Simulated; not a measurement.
**MgF2 (P4_2/mnm): V_Mg, q = 0**

One charge state (0) of a vacancy in MgF2 (P4_2/mnm), run in a cell of 96 host atoms with 1 Mg taken out.

Program: an electronic-structure code. Level of theory: plane-wave PAW DFT, PBEsol; relaxation and single points of a defect supercell. Results are calculated unless marked as measured.

### Step 1. The structure

The cell holds 95 atoms: 31 Mg and 64 F. Cell: a = 11.119 Å, b = 11.119 Å, c = 13.122 Å, α = 53.8°, β = 53.8°, γ = 72.3°. It derives from MgF2 (space group P4_2/mnm). Nearest the centre at fractional (0.500, 0.500, 0.500): F77 at 1.99 Å, F92 at 1.99 Å, F24 at 2.00 Å, F20 at 2.00 Å, F79 at 2.00 Å, F83 at 2.00 Å, Mg16 at 3.06 Å, Mg76 at 3.06 Å.

Screening for the image-charge correction: ε∞ = (2.03, 2.03, 2.06), ε0 = (5.73, 5.73, 4.84), from a response run on this crystal (DFPT, PBEsol) at that run's own cell.

The cell's shortest repeat is 11.1 Å.

Spin is on, and the cell's moment is fixed at 2 μB.

### Step 2. Relaxing the atoms, PBEsol

Each atom starts 0.05 Å or so off its site in a random direction: a symmetric start keeps its symmetry, and would miss off-centre moves and Jahn–Teller distortions. Forces are taken at one point at (¼, ¼, ¼). The moment is locked at 2 μB to get this spin state; other moments, where tried, are runs of their own.

q0_M2.relax/input.yaml reads:

```yaml
crystal:
  lattice:
    - [0.0, 9.27873723, 6.12728237]
    - [9.27873723, 0.0, 6.12728237]
    - [9.27873723, 9.27873723, 0.0]
  atoms:
    - { symbol: Mg, position: [0.125, 0.125, 0.125] }
    - { symbol: Mg, position: [0.375, 0.375, 0.375] }
[... 11 atom lines left out ...]
    - { symbol: Mg, position: [0.375, 0.375, 0.875] }
[... 1 atom line left out ...]
    - { symbol: Mg, position: [0.25, 0.25, 0.75] }
[... 1 atom line left out ...]
    - { symbol: F, position: [0.25, 0.25, 0.59826869] }
[... 1 atom line left out ...]
    - { symbol: F, position: [0.47326869, 0.27673131, 0.625] }
[... 1 atom line left out ...]
    - { symbol: F, position: [0.25, 0.25, 0.90173131] }
[... 1 atom line left out ...]
    - { symbol: F, position: [0.27673131, 0.47326869, 0.625] }
[... 1 atom line left out ...]
    - { symbol: Mg, position: [0.375, 0.875, 0.375] }
[... 1 atom line left out ...]
    - { symbol: Mg, position: [0.25, 0.75, 0.25] }
    - { symbol: F, position: [0.0, 0.5, 0.34826869] }
[... 1 atom line left out ...]
    - { symbol: F, position: [0.22326869, 0.52673131, 0.375] }
    - { symbol: F, position: [0.47326869, 0.77673131, 0.125] }
    - { symbol: F, position: [0.0, 0.5, 0.15173131] }
    - { symbol: F, position: [0.25, 0.75, 0.40173131] }
[... 2 atom lines left out ...]
    - { symbol: Mg, position: [0.125, 0.625, 0.625] }
[... 2 atom lines left out ...]
    - { symbol: Mg, position: [0.25, 0.75, 0.75] }
    - { symbol: F, position: [0.0, 0.5, 0.84826869] }
    - { symbol: F, position: [0.25, 0.75, 0.59826869] }
    - { symbol: F, position: [0.22326869, 0.52673131, 0.875] }
    - { symbol: F, position: [0.47326869, 0.77673131, 0.625] }
    - { symbol: F, position: [0.0, 0.5, 0.65173131] }
[... 4 atom lines left out ...]
    - { symbol: Mg, position: [0.875, 0.375, 0.375] }
[... 1 atom line left out ...]
    - { symbol: Mg, position: [0.75, 0.25, 0.25] }
    - { symbol: F, position: [0.5, 0.0, 0.34826869] }
[... 4 atom lines left out ...]
    - { symbol: F, position: [0.75, 0.25, 0.40173131] }
    - { symbol: F, position: [0.52673131, 0.22326869, 0.375] }
    - { symbol: F, position: [0.77673131, 0.47326869, 0.125] }
    - { symbol: Mg, position: [0.625, 0.125, 0.625] }
[... 2 atom lines left out ...]
    - { symbol: Mg, position: [0.75, 0.25, 0.75] }
    - { symbol: F, position: [0.5, 0.0, 0.84826869] }
    - { symbol: F, position: [0.75, 0.25, 0.59826869] }
[... 2 atom lines left out ...]
    - { symbol: F, position: [0.5, 0.0, 0.65173131] }
[... 1 atom line left out ...]
    - { symbol: F, position: [0.52673131, 0.22326869, 0.875] }
    - { symbol: F, position: [0.77673131, 0.47326869, 0.625] }
    - { symbol: Mg, position: [0.625, 0.625, 0.125] }
[... 2 atom lines left out ...]
    - { symbol: Mg, position: [0.75, 0.75, 0.25] }
    - { symbol: F, position: [0.5, 0.5, 0.34826869] }
    - { symbol: F, position: [0.75, 0.75, 0.09826869] }
    - { symbol: F, position: [0.72326869, 0.52673131, 0.375] }
[... 1 atom line left out ...]
    - { symbol: F, position: [0.5, 0.5, 0.15173131] }
    - { symbol: F, position: [0.75, 0.75, 0.40173131] }
    - { symbol: F, position: [0.52673131, 0.72326869, 0.375] }
[... 1 atom line left out ...]
    - { symbol: Mg, position: [0.625, 0.625, 0.625] }
[... 2 atom lines left out ...]
    - { symbol: F, position: [0.5, 0.5, 0.84826869] }
[... 3 atom lines left out ...]
    - { symbol: F, position: [0.5, 0.5, 0.65173131] }
[... 2 atom lines left out ...]
    - { symbol: F, position: [0.77673131, 0.97326869, 0.625] }
  host:
    repeats: [2, 2, 2]
    atoms:
      - { symbol: Mg, position: [0.25, 0.25, 0.25] }
      - { symbol: Mg, position: [0.75, 0.75, 0.75] }
      # ... 10 more atoms of the perfect host
basis:
  ecutwfc: 420
  xc_grid: 2
hamiltonian:
  xc: pbesol
  pseudopotentials: { kind: paw, paw: { folder: soft_1 }, xc_functional: pbe }
kpoints:
  mp_grid: { grid: [1, 1, 1], shift: [0.25, 0.25, 0.25] }
magnetization:
  spin_polarized: true
  initial_magnetization: 2
  spin_locking: { lock_magnetization: hard }
scf:
  occupations: { method: fixed }
  max_iter: 80
output:
  forces: true
  charged_corrections:
    epsilon: [2.03, 2.03, 2.06]
    static_epsilon: [5.73, 5.73, 4.84]
    defect_position: [0.5, 0.5, 0.5]
relax:
  f_tol: 0.02
  max_steps: 80
  random_displacement: { amplitude: 0.05, seed: 5774 }
checkpoint:
  write: "../q0_M2.relax.run"
  compress: false
  write_wavefunctions: true
  write_every: 100000
```

Launch:

```sh
dft run input.yaml --threads 8 --pin off --max-ram 15073MiB --backend cpu --events-out ev --progress --plain --runs-dir out
```

Numbers of over 12 decimals in the logs are rounded to 6 here.

The program printed:

```text
[... repeated set-up lines and file paths are left out, and long positions are rounded to six places ...]
Engine: dft, aarch64-unknown-linux-gnu
Pseudopotentials: kind: paw
Pseudopotential: Mg, paw, valence charge 10, recommended cutoff 420 eV (normal), soft_1/Mg.paw
Pseudopotential: F, paw, valence charge 7, recommended cutoff 420 eV (normal), soft_1/F.paw
Functional definition: PBEsol
  exchange = pbesol_x
  correlation = pbesol_c
Crystal: 95 atoms, lattice volume = 1055.056 Å³
Basis set: ecut = 420 eV, 20593 PW (Γ), exchange–correlation on 150×150×180 points (8 copies of the dense FFT grid, shifted against one another)
Bands: 475, of which v1, the nominal top of the filled ones, is band 379 counted from 1 (378 counted from 0)
Symmetry: 1 space group operations
k-points: 1
Non-local potential: Mg, projectors of the file, l = 0: 3, l = 1: 2, l = 2: 1
Non-local potential: F, projectors of the file, l = 0: 2, l = 1: 2, l = 2: 1
PAW form: soft (Blöchl's): semilocal exchange-correlation on the pseudo side does not see the compensation charge
PAW frozen core: Mg, regenerated for the run's functional, and the local potential with it (the file was generated under x = pbe(κ = 0.804, μ = 0.219515), c = pbe(β = 0.066725))
PAW frozen core: F, regenerated for the run's functional, and the local potential with it (the file was generated under x = pbe(κ = 0.804, μ = 0.219515), c = pbe(β = 0.066725))
PAW one-centre angular grid: Mg, 110 points (default); XC on 64 Gauss nodes
PAW one-centre angular grid: F, 110 points (default); XC on 64 Gauss nodes
Initial density: superposition of atomic densities (chi_scale 0.1, normalization cell, long waves kept (reshape's long-wave potential 0.60 eV rms))
Starting moments: Σ|m| = 2 μB on 95 of 95 sites
Initial wavefunctions: pseudopotential atomic-orbital guess
Functional: x = pbesol(κ = 0.804, μ = 0.123457), c = pbesol(β = 0.046)
SCF iter   1: F=—  HF=-110684.571584 eV  |F-HF|=—  |Δ(HF+E_count)|=         —  Δρ=6.89e-2 (↑5.60e-2 ↓6.89e-2)  dr2=1.17e2  dr2_m=2.90e0  M=2.000 μB ∫|m|=2.162 μB  β_m=0.30  ethr=3.10e-3  ⟨swp⟩=5.0  Hψ=2804  notcnv=0  defer=186
preconditioner: auto → Resta (q_TF=auto, 2.582 Å⁻¹)  ε∞=3.0  [insulator: Δε(μ)=0.119 eV  Ē_g=18.163 eV  n_scr=312 (ndim 8)  ℏωp=25.8 eV  f_vac=0.010  ε∞_Penn≈3.0]
spin=Collinear: Resta preconditioning applied to the charge; magnetization (m = ρ↑ − ρ↓) channel mixes plain (no charge-response kernel on spin).
SCF iter   2: F=—  HF=-110662.827517 eV  |F-HF|=—  |Δ(HF+E_count)|=    2.17e1  Δρ=5.27e-2 (↑3.36e-2 ↓5.27e-2)  dr2=6.34e1  dr2_m=3.37e0  M=2.000 μB ∫|m|=2.183 μB  β_m=0.40  ethr=3.10e-3  ⟨swp⟩=2.0  Hψ=1718  notcnv=0  defer=184
SCF iter   3: F=—  HF=-110655.427413 eV  |F-HF|=—  |Δ(HF+E_count)|=    7.40e0  Δρ=4.16e-2 (↑2.18e-2 ↓4.16e-2)  dr2=3.50e1  dr2_m=2.40e0  M=2.000 μB ∫|m|=2.158 μB  β_m=0.43  ethr=3.10e-3  ⟨swp⟩=3.0  Hψ=1720  notcnv=0  defer=184
SCF iter   4: F=—  HF=-110653.426313 eV  |F-HF|=—  |Δ(HF+E_count)|=    2.00e0  Δρ=4.97e-2 (↑1.35e-2 ↓4.97e-2)  dr2=4.10e1  dr2_m=4.37e0  M=2.000 μB ∫|m|=2.220 μB  β_m=0.39  ethr=3.10e-3  ⟨swp⟩=2.0  Hψ=1411  notcnv=0  defer=184
SCF iter   5: F=—  HF=-110650.715799 eV  |F-HF|=—  |Δ(HF+E_count)|=    2.71e0  Δρ=3.44e-2 (↑6.35e-3 ↓3.44e-2)  dr2=1.60e1  dr2_m=2.55e0  M=2.000 μB ∫|m|=2.230 μB  β_m=0.44  ethr=3.10e-3  ⟨swp⟩=2.0  Hψ=1518  notcnv=0  defer=185
SCF iter   6: F=—  HF=-110648.962589 eV  |F-HF|=—  |Δ(HF+E_count)|=    1.75e0  Δρ=3.11e-2 (↑6.51e-3 ↓3.11e-2)  dr2=1.44e1  dr2_m=2.04e0  M=2.000 μB ∫|m|=2.198 μB  β_m=0.38  ethr=2.11e-3  ⟨swp⟩=2.5  Hψ=1364  notcnv=0  defer=185
SCF iter   7: F=—  HF=-110648.681633 eV  |F-HF|=—  |Δ(HF+E_count)|=   2.81e-1  Δρ=2.55e-2 (↑4.04e-3 ↓2.55e-2)  dr2=8.66e0  dr2_m=1.42e0  M=2.000 μB ∫|m|=2.206 μB  β_m=0.41  ethr=1.90e-3  ⟨swp⟩=2.0  Hψ=1281  notcnv=0  defer=185
SCF iter   8: F=—  HF=-110648.678103 eV  |F-HF|=—  |Δ(HF+E_count)|=   3.53e-3  Δρ=3.34e-2 (↑2.88e-3 ↓3.34e-2)  dr2=1.68e1  dr2_m=2.63e0  M=2.000 μB ∫|m|=2.224 μB  β_m=0.31  ethr=1.14e-3  ⟨swp⟩=2.0  Hψ=777  notcnv=0  defer=185
SCF iter   9: F=—  HF=-110648.452813 eV  |F-HF|=—  |Δ(HF+E_count)|=   2.25e-1  Δρ=2.46e-2 (↑2.71e-3 ↓2.46e-2)  dr2=8.32e0  dr2_m=1.38e0  M=2.000 μB ∫|m|=2.194 μB  β_m=0.22  ethr=1.14e-3  ⟨swp⟩=2.0  Hψ=775  notcnv=0  defer=184
SCF iter  10: F=—  HF=-110648.752986 eV  |F-HF|=—  |Δ(HF+E_count)|=   3.00e-1  Δρ=3.58e-2 (↑2.39e-3 ↓3.58e-2)  dr2=1.86e1  dr2_m=2.85e0  M=2.000 μB ∫|m|=2.242 μB  β_m=0.21  ethr=1.10e-3  ⟨swp⟩=1.5  Hψ=1016  notcnv=0  defer=185
SCF iter  11: F=—  HF=-110648.139786 eV  |F-HF|=—  |Δ(HF+E_count)|=   6.13e-1  Δρ=1.51e-2 (↑2.26e-3 ↓1.51e-2)  dr2=3.00e0  dr2_m=4.85e-1  M=2.000 μB ∫|m|=2.155 μB  β_m=0.29  ethr=1.10e-3  ⟨swp⟩=2.0  Hψ=1161  notcnv=0  defer=186
SCF iter  12: F=—  HF=-110648.081211 eV  |F-HF|=—  |Δ(HF+E_count)|=   5.86e-2  Δρ=1.61e-2 (↑1.65e-3 ↓1.61e-2)  dr2=3.61e0  dr2_m=6.33e-1  M=2.000 μB ∫|m|=2.164 μB  β_m=0.25  ethr=3.96e-4  ⟨swp⟩=2.0  Hψ=902  notcnv=0  defer=188
SCF iter  13: F=—  HF=-110648.072791 eV  |F-HF|=—  |Δ(HF+E_count)|=   8.42e-3  Δρ=1.34e-2 (↑1.28e-3 ↓1.34e-2)  dr2=1.91e0  dr2_m=4.20e-1  M=2.000 μB ∫|m|=2.136 μB  β_m=0.27  ethr=3.96e-4  ⟨swp⟩=1.5  Hψ=895  notcnv=0  defer=183
SCF iter  14: F=—  HF=-110648.007386 eV  |F-HF|=—  |Δ(HF+E_count)|=   6.54e-2  Δρ=1.05e-2 (↑9.94e-4 ↓1.05e-2)  dr2=1.44e0  dr2_m=2.46e-1  M=2.000 μB ∫|m|=2.136 μB  β_m=0.28  ethr=2.51e-4  ⟨swp⟩=1.5  Hψ=774  notcnv=0  defer=182
SCF iter  15: F=—  HF=-110648.023346 eV  |F-HF|=—  |Δ(HF+E_count)|=   1.60e-2  Δρ=9.68e-3 (↑5.47e-4 ↓9.68e-3)  dr2=1.35e0  dr2_m=2.28e-1  M=2.000 μB ∫|m|=2.137 μB  β_m=0.19  ethr=1.90e-4  ⟨swp⟩=2.0  Hψ=781  notcnv=0  defer=187
SCF iter  16: F=—  HF=-110647.981237 eV  |F-HF|=—  |Δ(HF+E_count)|=   4.21e-2  Δρ=4.37e-3 (↑4.44e-4 ↓4.37e-3)  dr2=2.38e-1  dr2_m=4.75e-2  M=2.000 μB ∫|m|=2.120 μB  β_m=0.25  ethr=1.78e-4  ⟨swp⟩=1.5  Hψ=774  notcnv=0  defer=186
SCF iter  17: F=—  HF=-110647.987130 eV  |F-HF|=—  |Δ(HF+E_count)|=   5.89e-3  Δρ=8.52e-3 (↑2.65e-4 ↓8.52e-3)  dr2=8.01e-1  dr2_m=1.75e-1  M=2.000 μB ∫|m|=2.136 μB  β_m=0.25  ethr=3.14e-5  ⟨swp⟩=2.5  Hψ=1091  notcnv=0  defer=188  recentre
SCF iter  18: F=—  HF=-110647.978213 eV  |F-HF|=—  |Δ(HF+E_count)|=   8.92e-3  Δρ=3.38e-3 (↑2.15e-4 ↓3.38e-3)  dr2=1.28e-1  dr2_m=2.76e-2  M=2.000 μB ∫|m|=2.121 μB  β_m=0.20  ethr=3.14e-5  ⟨swp⟩=2.5  Hψ=805  notcnv=0  defer=188
SCF iter  19: F=—  HF=-110647.980759 eV  |F-HF|=—  |Δ(HF+E_count)|=   2.55e-3  Δρ=7.81e-3 (↑2.90e-4 ↓7.81e-3)  dr2=7.92e-1  dr2_m=1.43e-1  M=2.000 μB ∫|m|=2.129 μB  β_m=0.14  ethr=1.69e-5  ⟨swp⟩=2.0  Hψ=1100  notcnv=0  defer=188  recentre
[...]
SCF iter  14: F=—  HF=-110649.111420 eV  |F-HF|=—  |Δ(HF+E_count)|=   2.16e-6  Δρ=6.63e-5 (↑6.19e-6 ↓6.63e-5)  dr2=5.76e-5  dr2_m=1.02e-5  M=2.000 μB ∫|m|=2.132 μB  β_m=0.23  ethr=4.68e-9  ⟨swp⟩=2.0  Hψ=975  notcnv=0  defer=178
SCF iter  15: F=—  HF=-110649.111419 eV  |F-HF|=—  |Δ(HF+E_count)|=   1.00e-6  Δρ=2.43e-5 (↑4.65e-6 ↓2.43e-5)  dr2=7.14e-6  dr2_m=1.48e-6  M=2.000 μB ∫|m|=2.132 μB  β_m=0.20  ethr=4.68e-9  ⟨swp⟩=1.0  Hψ=772  notcnv=0  defer=178
SCF iter  16: F=—  HF=-110649.111419 eV  |F-HF|=—  |Δ(HF+E_count)|=   4.71e-7  Δρ=4.13e-5 (↑4.84e-6 ↓4.13e-5)  dr2=2.42e-5  dr2_m=3.81e-6  M=2.000 μB ∫|m|=2.132 μB  β_m=0.14  ethr=9.42e-10  ⟨swp⟩=2.0  Hψ=969  notcnv=0  defer=178  recentre
SCF iter  17: F=—  HF=-110649.111419 eV  |F-HF|=—  |Δ(HF+E_count)|=   4.85e-7  Δρ=1.55e-5 (↑4.16e-6 ↓1.55e-5)  dr2=2.75e-6  dr2_m=6.37e-7  M=2.000 μB ∫|m|=2.132 μB  β_m=0.19  ethr=9.42e-10  ⟨swp⟩=2.0  Hψ=778  notcnv=0  defer=178
SCF iter  18: F=—  HF=-110649.111419 eV  |F-HF|=—  |Δ(HF+E_count)|=   3.84e-8  Δρ=8.73e-6 (↑3.42e-6 ↓8.73e-6)  dr2=8.21e-7  dr2_m=2.00e-7  M=2.000 μB ∫|m|=2.132 μB  β_m=0.19  ethr=3.63e-10  ⟨swp⟩=1.0  Hψ=772  notcnv=0  defer=178
SCF iter  19: F=—  HF=-110649.111419 eV  |F-HF|=—  |Δ(HF+E_count)|=   5.56e-8  Δρ=8.92e-6 (↑2.37e-6 ↓8.92e-6)  dr2=8.21e-7  dr2_m=2.28e-7  M=2.000 μB ∫|m|=2.132 μB  β_m=0.16  ethr=1.08e-10  ⟨swp⟩=2.0  Hψ=774  notcnv=0  defer=178
SCF iter  20: F=—  HF=-110649.111419 eV  |F-HF|=—  |Δ(HF+E_count)|=   1.69e-7  Δρ=2.72e-5 (↑1.32e-6 ↓2.72e-5)  dr2=1.07e-5  dr2_m=1.70e-6  M=2.000 μB ∫|m|=2.132 μB  β_m=0.10  ethr=1.08e-10  ⟨swp⟩=2.0  Hψ=1159  notcnv=0  defer=178  recentre
iter 21 did not close the SCF: its close was put off for a magnetic moment that had not settled (scf_convergence_deferred on its scf_iter line)
SCF iter  21: F=-110649.111419 eV  HF=-110649.111419 eV  |F-HF|=4.08e-8  |Δ(HF+E_count)|=   1.35e-7  Δρ=2.58e-6 (↑1.03e-6 ↓2.58e-6)  dr2=7.46e-8  dr2_m=1.69e-8  M=2.000 μB ∫|m|=2.132 μB  β_m=0.15  ethr=1.32e-11  ⟨swp⟩=2.0  Hψ=2243  notcnv=0
iter 22 did not close the SCF: its close was put off for a magnetic moment that had not settled (scf_convergence_deferred on its scf_iter line)
SCF iter  22: F=-110649.111419 eV  HF=-110649.111419 eV  |F-HF|=1.93e-8  |Δ(HF+E_count)|=   5.49e-9  Δρ=2.01e-6 (↑6.83e-7 ↓2.01e-6)  dr2=3.79e-8  dr2_m=9.68e-9  M=2.000 μB ∫|m|=2.132 μB  β_m=0.27  ethr=9.84e-12  ⟨swp⟩=1.0  Hψ=1730  notcnv=0
iter 23 did not close the SCF: its close was put off for a magnetic moment that had not settled (scf_convergence_deferred on its scf_iter line)
SCF iter  23: F=-110649.111419 eV  HF=-110649.111419 eV  |F-HF|=4.06e-8  |Δ(HF+E_count)|=   5.79e-9  Δρ=2.13e-6 (↑3.10e-7 ↓2.13e-6)  dr2=5.12e-8  dr2_m=1.07e-8  M=2.000 μB ∫|m|=2.132 μB  β_m=0.26  ethr=5.00e-12  ⟨swp⟩=1.5  Hψ=1818  notcnv=0
SCF iter  24: F=—  HF=-110649.111419 eV  |F-HF|=—  |Δ(HF+E_count)|=   1.38e-9  Δρ=2.79e-6 (↑2.60e-7 ↓2.79e-6)  dr2=1.09e-7  dr2_m=1.76e-8  M=2.000 μB ∫|m|=2.132 μB  β_m=0.18  ethr=5.00e-12  ⟨swp⟩=2.0  Hψ=970  notcnv=0  defer=178
SCF iter  25: F=-110649.111419 eV  HF=-110649.111419 eV  |F-HF|=2.94e-9  |Δ(HF+E_count)|=  5.82e-10  Δρ=7.28e-7 (↑2.14e-7 ↓7.28e-7)  dr2=5.02e-9  dr2_m=1.24e-9  M=2.000 μB ∫|m|=2.132 μB  ethr=5.00e-12  ⟨swp⟩=1.5  Hψ=1731  notcnv=0
SCF 4 converged in 25 iterations: F = -110649.111419 eV  dr2 = 5.02e-9
relax step   4: F+E_penalty+E_count = -110649.11141872 eV  Δ(F+E_penalty+E_count) = -7.404e-3 eV  max|allowed force component| = 1.958e-2 eV/Å  Δτ_max = 0.0377 Å  (25 SCF iters, accepted)
NSCF: frozen V_eff on 1 k-points
the band table was solved once a step of the walk had ended and its energy, with any forces and stress, was formed, with the checks that follow a solve (3901 applications of the Hamiltonian). They found nothing against the state; [...]
SCF converged after 25 iterations
Stability checked in part: among states of this total moment the steps that led to this state did not find it unstable. No probe was made; neither looks for a lower state of another moment (fixed_total_moment; see scf.lower_state_search)
Magnetization: 2.0000 μB (380.0000 up, 378.0000 down)
Absolute magnetization: 2.1337 μB (∫|ρ↑−ρ↓|, with the PAW one-centre terms)
Spin contamination: 0.0019 ħ² per cell (⟨S²⟩ above its minimum at these occupations)
Per-site moments (μB) at R_I (Å): [(-8.051529344688642e-5, 0.819648), (-0.00059205, 0.815243), (-3.393462187417082e-5, 0.823251), [... 92 left out ...]
Free energy (F): -110649.111419 eV
Harris-Foulkes:  -110649.111419 eV  (|F-HF|=2.94e-9)
Internal energy: -110649.111419 eV  (E = F + TS)
E sigma→0 (E₀):  -110649.111419 eV
Fermi energy:    1.966141 (↑ 1.888133, ↓ 1.966141) eV
--- Per-component energies (eV) ---
  E_band       = -13013.986564
  E_kinetic    = 14911.907992
  E_local      = -88132.046387  (includes V_loc(G=0)·N_el)
  E_nonlocal   = 11656.850999
  E_hartree    = 30945.079817
  E_xc         = -5710.402164
  E_vxc        = -7375.252313  (∫ρ·V_xc dr)
  E_paw        = -21671.238207  (= ΣΔE_a)
  E_vpaw       = -5965.647233  (= ΣTr[D̂ρ^β])
  E_aug_tail   = 0.040216  (compensation charges beyond the density's cutoff)
  E_ewald      = -52653.844747
  E_core_change = 4.541062  (= ΣΔE_core)
  E_smearing   = -0.000000  (= −TS)
  E_closure    = 0.000000  (closes the sum)
  Σ components = -110649.111419   (vs F -110649.111419, Δ=0.00e0)
--- Forces (eV/Å), atoms counted from 1 ---
  atom   1  Mg    -0.00076447     0.00501399    -0.01019349
  atom   2  Mg     0.00641914     0.00375785     0.00191262
  [... 13 atoms left out ...]
  atom  16  Mg    -0.01798164     0.00300325     0.01490390
  [... 3 atoms left out ...]
  atom  20  F      0.00815494     0.01067530     0.00008607
  [... 3 atoms left out ...]
  atom  24  F      0.01110468     0.00552549    -0.00118505
  [... 17 atoms left out ...]
  atom  42  F     -0.00346590     0.00230820    -0.00129325
  [... 15 atoms left out ...]
  atom  58  F      0.00067580    -0.00204709     0.00140017
  [... 17 atoms left out ...]
  atom  76  Mg     0.00654642     0.00205181     0.00212656
  atom  77  F     -0.00299673    -0.00277478    -0.00843777
  [... 1 atom left out ...]
  atom  79  F     -0.00951018    -0.00992011     0.00815232
  [... 3 atoms left out ...]
  atom  83  F     -0.00905689    -0.00824941     0.00712128
  [... 8 atoms left out ...]
  atom  92  F      0.00362440    -0.00789202     0.01217834
  [... 3 atoms left out ...]
  max |Σ_I F_I| component: 2.10e-5 eV/Å
--- Band table (eV) ---
  k-point 0 ↑: bands = ["-68.5677", "-68.5666", "-68.5207", "-68.5204", [... 467 left out ...] "17.6120", "17.6153", "17.6452", "17.6718"]
  k-point 0 ↓: bands = ["-68.5679", "-68.5668", "-68.5208", "-68.5205", [... 467 left out ...] "17.6169", "17.6218", "17.6595", "17.6863"]
--- Relaxed structure (4 steps of the walk, 4 accepted, 0 SCFs on fresh bases) ---
  F+E_penalty+E_count = -110649.11141872 eV   max|allowed force component| = 1.958e-2 eV/Å
  atoms:
    - { symbol: Mg, position: [0.124325, 0.124989, 0.125899] }
    - { symbol: Mg, position: [0.374346, 0.374925, 0.377035] }
    [... 13 atoms left out ...]
    - { symbol: Mg, position: [0.250984, 0.252001, 0.748715] }
    [... 3 atoms left out ...]
    - { symbol: F, position: [0.466245, 0.254761, 0.640614] }
    [... 3 atoms left out ...]
    - { symbol: F, position: [0.254170, 0.467111, 0.640671] }
    [... 17 atoms left out ...]
    - { symbol: F, position: [0.245653, 0.753655, 0.599169] }
    [... 15 atoms left out ...]
    - { symbol: F, position: [0.753145, 0.246692, 0.401746] }
    [... 17 atoms left out ...]
    - { symbol: Mg, position: [0.747181, 0.747778, 0.252961] }
    - { symbol: F, position: [0.498959, 0.499620, 0.347942] }
    [... 1 atom left out ...]
    - { symbol: F, position: [0.744238, 0.532661, 0.360907] }
    [... 3 atoms left out ...]
    - { symbol: F, position: [0.532003, 0.745014, 0.360921] }
    [... 8 atoms left out ...]
    - { symbol: F, position: [0.500127, 0.500098, 0.653318] }
    [... 3 atoms left out ...]
```

Elapsed: 4.8 min, on 8 threads of Arm Neoverse V1, shared host; peak memory 5.5 GiB.

The steps of the relaxation:

```csv
step,energy less that of the first step (eV),largest force component (eV/Å)
1,0.0000,0.7628
2,-0.5705,0.6162
3,-1.1292,0.0663
4,-1.1366,0.0196
```

The atoms that moved most (Å, from the sites as typed, ahead of the random displacement, the mean shift of all atoms taken out):

```csv
atom,dx,dy,dz,length
F20,-0.065,0.080,-0.174,0.202
F24,0.083,-0.063,-0.173,0.202
F83,0.066,-0.081,0.169,0.199
F79,-0.081,0.064,0.168,0.198
F53,0.041,-0.029,0.011,0.051
F45,0.029,-0.041,-0.011,0.051
F29,-0.029,0.040,0.012,0.051
F69,-0.039,0.029,-0.009,0.050
```

The largest force component ends at 0.0196 eV/Å, within the tolerance of 0.02 eV/Å. The energy fell by 1.14 eV, counted from the randomly displaced start.

The atoms nearest to the centre after the run:

```csv
atom,distance (Å)
F77,2.005
F92,2.013
F79,2.192
F83,2.199
F20,2.202
F24,2.207
Mg76,3.033
Mg16,3.045
```

(Continued in part 2 of 2.)

[Logs are printed without paths, hosts, clocks, repeated set-up lines and the standing remarks that a program may print on its own settings, such as how far it seeks lower states.]

[Hosts, paths, dates, database ids (printed as entryN), source tags and the programs' standing remarks are cut or masked in the printed files.]

[A defect's name tells the site on which it was built; relaxed atoms can leave that site.]

[For some hosts the program warned that the k-mesh of the response run may be too coarse for force constants and the static dielectric constant; such warnings are not shown here.]
